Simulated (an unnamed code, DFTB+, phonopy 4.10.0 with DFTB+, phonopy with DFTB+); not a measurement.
# YAs (Fm-3m): a ladder of cost for phonons, part 2 of 2

Aim: how near do cheap force models come to DFT for the phonons of YAs (Fm-3m)?

unnamed code; DFT PBEsol, scalar-relativistic, plane waves, PAW (first level; the others are named where they enter).

So far, highest frequency (cm⁻¹): step 7 (force constants by phonopy, DFTB+ GFN1-xTB) 134; step 11 (cell volume -30.8 %) 388.

The database entry behind the starting cell differs from later determinations by our own check (about 0.4 % long), so it need not match the best structure at ambient conditions.

**12. Side by side: unnamed-code PBEsol and DFTB+ GFN1-xTB (own cell)**

Modes are paired by rank here, not by symmetry.

Numbers from this step:

```yaml
root_mean_square_difference: 136.3 cm⁻¹
largest_difference: 243.0 cm⁻¹
root_mean_square_difference_on_the_path: 152.6 cm⁻¹
largest_difference_on_the_path: 261.4 cm⁻¹
```

The 12 of 21 modes that differ most. Frequencies side by side:

```tsv
q (reciprocal lattice)	mode	unnamed-code PBEsol (cm⁻¹)	DFTB+ GFN1-xTB (own cell) (cm⁻¹)
0 0 0	4	189.1	334.3
0 0 0	5	189.1	334.3
0 0 0	6	189.1	334.3
0 0.3333 0.3333	1	80.56	-92.22
0 0.3333 0.3333	2	80.56	-92.22
0 0.3333 0.3333	4	180.8	338.1
0 0.3333 0.3333	5	188.2	356.5
0 0.3333 0.3333	6	188.2	356.5
0 0.3333 -0.3333	1	108.6	-134.4
0 0.3333 -0.3333	4	168.6	321.9
0 0.3333 -0.3333	5	198.4	328.3
0 0.3333 -0.3333	6	200.5	380.2
```

Lines: unnamed-code PBEsol. The phonon branches at the labelled points (cm⁻¹):

```tsv
point	branch 1	branch 2	branch 3	branch 4	branch 5	branch 6
Γ	0	0	0	189	189	189
halfway	62	62	147	185	191	191
X	97	97	123	184	184	198
halfway	104	108	121	182	189	199
U	116	121	136	175	197	200
K	116	121	136	175	197	200
halfway	64	108	144	172	197	207
Γ	0	0	0	189	189	189
halfway	82	82	113	182	182	217
L	136	136	164	164	202	210
halfway	125	128	160	168	199	203
W	110	110	160	172	198	198
halfway	100	120	126	183	189	199
X	97	97	123	184	184	198
```

The same for DFTB+ GFN1-xTB (own cell):

```tsv
point	branch 1	branch 2	branch 3	branch 4	branch 5	branch 6
Γ	0	0	0	334	334	334
X	-154	-107	-107	362	362	388
U	-143	93	94	339	345	384
K	-143	93	94	339	345	384
Γ	0	0	0	334	334	334
L	223	223	257	270	280	280
W	-135	-135	234	271	379	379
X	-154	-107	-107	362	362	388
```

Differences on the mesh leave out the acoustic modes at Γ and count each listed wavevector once.

The largest difference on the solved modes is 243.0 cm⁻¹, 109 % of the first level's highest frequency, between 109 and 134i cm⁻¹ as paired by rank.

**13. Forces on displaced supercells, DFTB+ GFN2-xTB**

Extended tight binding keeps a minimal basis and fitted matrix elements, to save cost against DFT; its parameters were fitted to molecules.

This step: GFN2-xTB tight binding, periodic (DFTB+ 25.1).

Contents of forces.py:

```python
import os
import numpy as np
from ase.io import read, write
from ase.units import Rydberg
from ase.calculators.dftb import Dftb
from glob import glob

def calculator(label):
    return Dftb(label=label, directory=label, kpts={'size': (4, 4, 4), 'gamma': True}, Hamiltonian_='xTB', Hamiltonian_Method='GFN2-xTB', Hamiltonian_SCCTolerance=1e-8, Hamiltonian_MaxSCCIterations=200, Hamiltonian_Filling='Fermi { Temperature [K] = 1160 }', Hamiltonian_Mixer='Broyden { MixingParameter = 0.1 }')

forces = []
for name in sorted(glob('POSCAR-*')):
    atoms = read(name, format='vasp')
    atoms.calc = calculator(name.replace('POSCAR', 'disp'))
    forces.append(atoms.get_forces())
    print(name, 'energy', round(atoms.get_potential_energy(), 6), 'eV  largest force', round(float(abs(forces[-1]).max()), 5), 'eV/A', flush=True)
np.save('forces.npy', np.array(forces))
```

Contents of POSCAR:

```
Y  As
 1.0000000000000000
    -2.8739567588999999    0.0000000000000000    2.8739567588999999
     0.0000000000000000    2.8739567588999999    2.8739567588999999
    -2.8739567588999999    2.8739567588999999    0.0000000000000000
 Y   As 
   1   1
Direct
  0.5000000000000000  0.5000000000000000  0.4999999999999999
 -0.0000000000000000  0.0000000000000000 -0.0000000000000000
```

Contents of displace.py:

```python
import phonopy
from phonopy.interface.calculator import read_crystal_structure, write_supercells_with_displacements
cell, info = read_crystal_structure('POSCAR', interface_mode='vasp')
ph = phonopy.Phonopy(cell, supercell_matrix=[3, 3, 3], primitive_matrix='P')
ph.generate_displacements(distance=0.02)
write_supercells_with_displacements('vasp', ph.supercell, ph.supercells_with_displacements)
ph.save('phonopy_disp.yaml')
print(len(ph.supercells_with_displacements), 'displaced supercells of', len(ph.supercell), 'atoms')
```

On the command line:

```
python displace.py
OMP_NUM_THREADS=2 python forces.py
```

The largest force components lie between 0.074 and 0.082 eV/Å.

**14. From forces to phonons, DFTB+ GFN2-xTB**

Contents of phonons.py:

```python
import numpy as np
import phonopy

ph = phonopy.load('phonopy_disp.yaml', produce_fc=False, is_nac=False)
f = np.load('forces.npy')
ph.forces = f - f.mean(axis=1, keepdims=True)
ph.produce_force_constants()
ph.symmetrize_force_constants()
ph.run_mesh([3, 3, 3], is_gamma_center=True)
m = ph.get_mesh_dict()
for q, w, x in zip(m['qpoints'], m['weights'], m['frequencies']):
    print('q', np.round(q, 4), 'weight', w, 'THz', np.round(x, 3))
ph.run_mesh([15, 15, 15], is_gamma_center=True)
ph.run_thermal_properties(temperatures=[100, 300], cutoff_frequency=0.05)
for t, F, S, C in zip(*ph.thermal_properties.thermal_properties):
    print(f'T {t:.0f} K  F {F:.3f} kJ/mol  S {S:.3f} J/K/mol  Cv {C:.3f} J/K/mol')
```

On the command line:

```
python phonons.py
```

Worked out from the results:

| Quantity | Value |
| --- | --- |
| share of modes beyond 3i cm⁻¹ on the dense interpolated mesh | 4.00e-4 |
| lowest frequency on the path | -5.314 cm⁻¹ |
| highest optical zone-centre mode (no LO-TO term) | 127.3 cm⁻¹ |
| lowest optical zone-centre mode | 127.3 cm⁻¹ |
| lowest mode on the q mesh (acoustic ones at the zone centre apart) | 45.59 cm⁻¹ |

No LO-TO term; unit eigenvectors of the mass-weighted matrix. The modes at Γ (shares of kinetic energy by element, %):

```tsv
mode	frequency (cm⁻¹)	symmetry	Y %	As %
1	0.0	T1u	54	46
2	0.0	T1u	54	46
3	0.0	T1u	54	46
4	127.3	T1u	46	54
5	127.3	T1u	46	54
6	127.3	T1u	46	54
```

Frequencies (cm⁻¹) at each irreducible wavevector; negative means imaginary. Frequencies by wavevector:

```tsv
q (fractions)	star	mode 1	mode 2	mode 3	mode 4	mode 5	mode 6
0 0 0	1	0	0	0	127.3	127.3	127.3
0.3333 0 0	8	93.15	93.15	118.5	122.5	122.5	160.1
0.3333 0.3333 0	6	45.59	45.59	98.3	169.3	169.3	183.9
-0.3333 0.3333 0	12	91.5	93.36	138.9	153.4	173	201.3
```

The thermal lines of the log leave the imaginary modes out and are not taken as results.

The top of the spectrum, reached at another wavevector, goes from 224 cm⁻¹ in the first level to 219 cm⁻¹ in the same cell, which was relaxed with PBEsol and not with GFN2-xTB.

**15. Side by side: unnamed-code PBEsol and DFTB+ GFN2-xTB**

Worked out from the results:

```
root-mean-square difference             : 39.13 cm⁻¹
largest difference                      : 63.53 cm⁻¹
root-mean-square difference on the path : 31.8 cm⁻¹
largest difference on the path          : 75.7 cm⁻¹
```

The 12 of 21 modes that differ most. Frequencies side by side:

```tsv
q (reciprocal lattice)	mode	unnamed-code PBEsol (cm⁻¹)	DFTB+ GFN2-xTB (cm⁻¹)
0 0 0	4	189.1	127.3
0 0 0	5	189.1	127.3
0 0 0	6	189.1	127.3
0 0 0.3333	3	149.6	118.5
0 0 0.3333	4	176.4	122.5
0 0 0.3333	5	176.4	122.5
0 0 0.3333	6	223.6	160.1
0 0.3333 0.3333	1	80.56	45.59
0 0.3333 0.3333	2	80.56	45.59
0 0.3333 0.3333	3	158.2	98.3
0 0.3333 -0.3333	2	131.5	93.36
0 0.3333 -0.3333	5	198.4	173
```

Lines: unnamed-code PBEsol. Phonon branches along the path, in cm⁻¹:

```tsv
point	branch 1	branch 2	branch 3	branch 4	branch 5	branch 6
Γ	0	0	0	189	189	189
halfway	62	62	147	185	191	191
X	97	97	123	184	184	198
halfway	104	108	121	182	189	199
U	116	121	136	175	197	200
K	116	121	136	175	197	200
halfway	64	108	144	172	197	207
Γ	0	0	0	189	189	189
halfway	82	82	113	182	182	217
L	136	136	164	164	202	210
halfway	125	128	160	168	199	203
W	110	110	160	172	198	198
halfway	100	120	126	183	189	199
X	97	97	123	184	184	198
```

The same for DFTB+ GFN2-xTB:

```tsv
point	branch 1	branch 2	branch 3	branch 4	branch 5	branch 6
Γ	0	0	0	127	127	127
X	72	72	96	182	182	219
U	85	97	123	165	178	209
K	85	97	123	165	178	209
Γ	0	0	0	127	127	127
L	114	114	120	120	142	174
W	98	98	133	144	201	201
X	72	72	96	182	182	219
```

Differences on the mesh leave out the acoustic modes at Γ and count each listed wavevector once.

The largest difference on the solved modes is 63.5 cm⁻¹, 28 % of the first level's highest frequency, between 224 and 160 cm⁻¹ as paired by rank.

**16. All levels side by side**

Results are set side by side.

No LO-TO term in any row. Ladder, by row:

```tsv
level	volume (Å³/atom)	highest (cm⁻¹)	mean of the real modes (cm⁻¹)	deepest imaginary point, path included (cm⁻¹; 0: none)	zero-point energy (eV/cell)	CPU time (s)
unnamed-code PBEsol	23.74	223.8	154.3	0	0.0574	193
DFTB+ GFN1-xTB	23.74	133.9	101.5	-90	–	–
DFTB+ GFN1-xTB (own cell)	16.43	387.8	261.8	-154.1	–	–
DFTB+ GFN2-xTB	23.74	219.1	127.7	-5.3	0.04746	–
```

The highest mode spans 133.9 to 387.8 cm⁻¹ over the rows.

**17. Outcome**

| Quantity | Value |
| --- | --- |
| space group after relaxation | Fm-3m |
| volume per atom | 23.7 Å³ |
| highest optical zone-centre mode (no LO-TO term) (first level) | 189.1 cm⁻¹ |
| lowest mode on the q mesh (acoustic ones at the zone centre apart) (first level) | 80.6 cm⁻¹ |
| zero-point energy per atom (first level) | 28.7 meV |
| heat capacity at 300 K (first level) | 23.8 J/(mol atoms K) |
| highest frequency, unnamed-code PBEsol | 223.8 cm⁻¹ |
| highest frequency, DFTB+ GFN1-xTB | 133.9 cm⁻¹ |
| highest frequency, DFTB+ GFN1-xTB (own cell) | 387.8 cm⁻¹ |
| highest frequency, DFTB+ GFN2-xTB | 219.1 cm⁻¹ |

In words: In the first level's cell, DFTB+ GFN2-xTB misses unnamed-code PBEsol by 17 %, and DFTB+ GFN1-xTB, the farthest, misses it by 42 % of its highest frequency (root mean square). Each in its own relaxed cell, DFTB+ GFN1-xTB misses unnamed-code PBEsol by 61 % of its highest frequency (root mean square). With unnamed-code PBEsol, YAs is stable on the wavevectors solved, and its spectrum reaches 224 cm⁻¹. Imaginary modes count as negative numbers here; near zero a small change of the force constants moves a frequency far, so these shares overstate differences in soft modes and another measure could rank the levels otherwise. Where modes are paired by rank, a crossing of modes can hide larger changes than these shares show. On stability, DFTB+ GFN1-xTB and DFTB+ GFN1-xTB (own cell) disagree with the reference. Fitted and semiempirical models are trusted only near the systems that they were fitted to. These are harmonic frequencies at zero temperature: anharmonic shifts and linewidths and thermal expansion are left out. In a metal the frequencies hang on the k mesh and the smearing, most of all near Kohn anomalies.

[Host names and launcher messages were left out of these logs when they were recorded.]

[Logs are printed without paths, hosts, clocks, repeated set-up lines and the standing remarks that a program may print on its own settings, such as how far it seeks lower states.]

[Hosts, paths, dates, database ids (printed as entryN), source tags and the programs' standing remarks are cut or masked in the printed files.]
